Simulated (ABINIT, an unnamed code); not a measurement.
# Zr (Zirconium): heat capacity C_V against temperature, fitted and tested on a withheld row

System: Zr (Zirconium), 2 Zr in the cell, space group P6_3/mmc. Cell as run: a = 3.232, b = 3.232, c = 5.179 Å, angles 90.0, 90.0, 120.0°, 2 atoms.

Method: DFT PBE, scalar-relativistic, plane waves, PseudoDojo norm-conserving pseudopotentials (ABINIT 10.8.3). Settings shared by all rows: cutoff 29 Ha, 12×12×6 k-mesh, nonlocal form Legendre, Gaussian occupations, smearing width 0.01 Ha, 4×4×2 q-mesh, DOS mesh 16×16×9. The base run prints -0.46 GPa, mostly the error of a finite basis; the relaxation, with a smoothed and higher cutoff, had brought the cell to rest. These are harmonic frequencies at zero temperature: anharmonic shifts and linewidths and thermal expansion are left out. Electron-phonon sums were run after this but are left out, since no second program bore their λ out within 30 %; a λ that a log prints is not taken as a result. The cutoff lies under the value recommended for these files.

Harmonic thermodynamic functions per atom, summed over the density of states scaled to three modes an atom; melting is ignored.

Computed values, one withheld:

```
temperature (K)  heat capacity C_V (J/mol-atom/K)
              0                              0.00
             50                             10.45
            100                             19.21
            200                             23.28
            300                                 ?
            400                             24.51
            500                             24.66
            600                             24.75
            700                             24.80
            800                             24.83
            900                             24.86
           1000                             24.87
```

Choose a law, fit it, and give the withheld heat capacity C_V (temperature = 300 K).

**Law.** At high temperature the harmonic heat capacity approaches 3R as C_V = 3R (1 − Θ²/20T² + b/T⁴), a parabola in 1/T², with Θ the second-moment Debye temperature. Only rows above 0.85 × 3R are used. In symbols, C_V = c0 + c1 w + c2 w², w = 10⁴/T², with heat capacity C_V in J/mol-atom/K.

**Fit.** Least squares on 8 rows gives c0 = 24.9423, c1 = -7.0347 and c2 = 1.5424.

```
temperature (K)         w  computed     fit  computed − fit
            200      0.25     23.28  23.280           0.000
            400    0.0625     24.51  24.509           0.001
            500      0.04     24.66  24.663          -0.003
            600  0.027778     24.75  24.748           0.002
            700  0.020408     24.80  24.799           0.001
            800  0.015625     24.83  24.833          -0.003
            900  0.012346     24.86  24.856           0.004
           1000      0.01     24.87  24.872          -0.002
```

The intercept, 24.94, stands against 3R = 24.94 J/(mol K). From the linear term, Θ = √(−20 × 10⁴ c1 / c0) = 238 K.

**Prediction.** At temperature = 300 K, w = 0.11111, so the law predicts 24.180 J/mol-atom/K. The computed value is 24.18 J/mol-atom/K, within one unit of its last digit of the prediction. The row lies between fitted rows, so this is an interpolation. The miss is of the size of the rounding of the printed values.

Measured cost of this study's runs, whether or not they are used above (ABINIT, PBE, Zr, 2 atoms, k-mesh 12×12×6, cutoff 29 Ha), on shared hosts:

| run | q-mesh | hardware | wall time |
| --- | --- | --- | --- |
| single point | – | 16 MPI ranks of Arm Neoverse V2 | 7.5 s |
| phonons by linear response | 4×4×2 | 16 MPI ranks of Arm Neoverse V2 | 18 min |
| phonon density of states | 4×4×2 | 1 thread of Arm Neoverse V2 | 0.57 s |

Each time is that of one step. Some steps read the files of earlier runs, which need not all be listed here.

[Host names and launcher messages were left out of these logs when they were recorded.]

[Logs are printed without paths, hosts, clocks, repeated set-up lines and the standing remarks that a program may print on its own settings, such as how far it seeks lower states.]

[Hosts, paths, dates, database ids (printed as entryN), source tags and the programs' standing remarks are cut or masked in the printed files.]
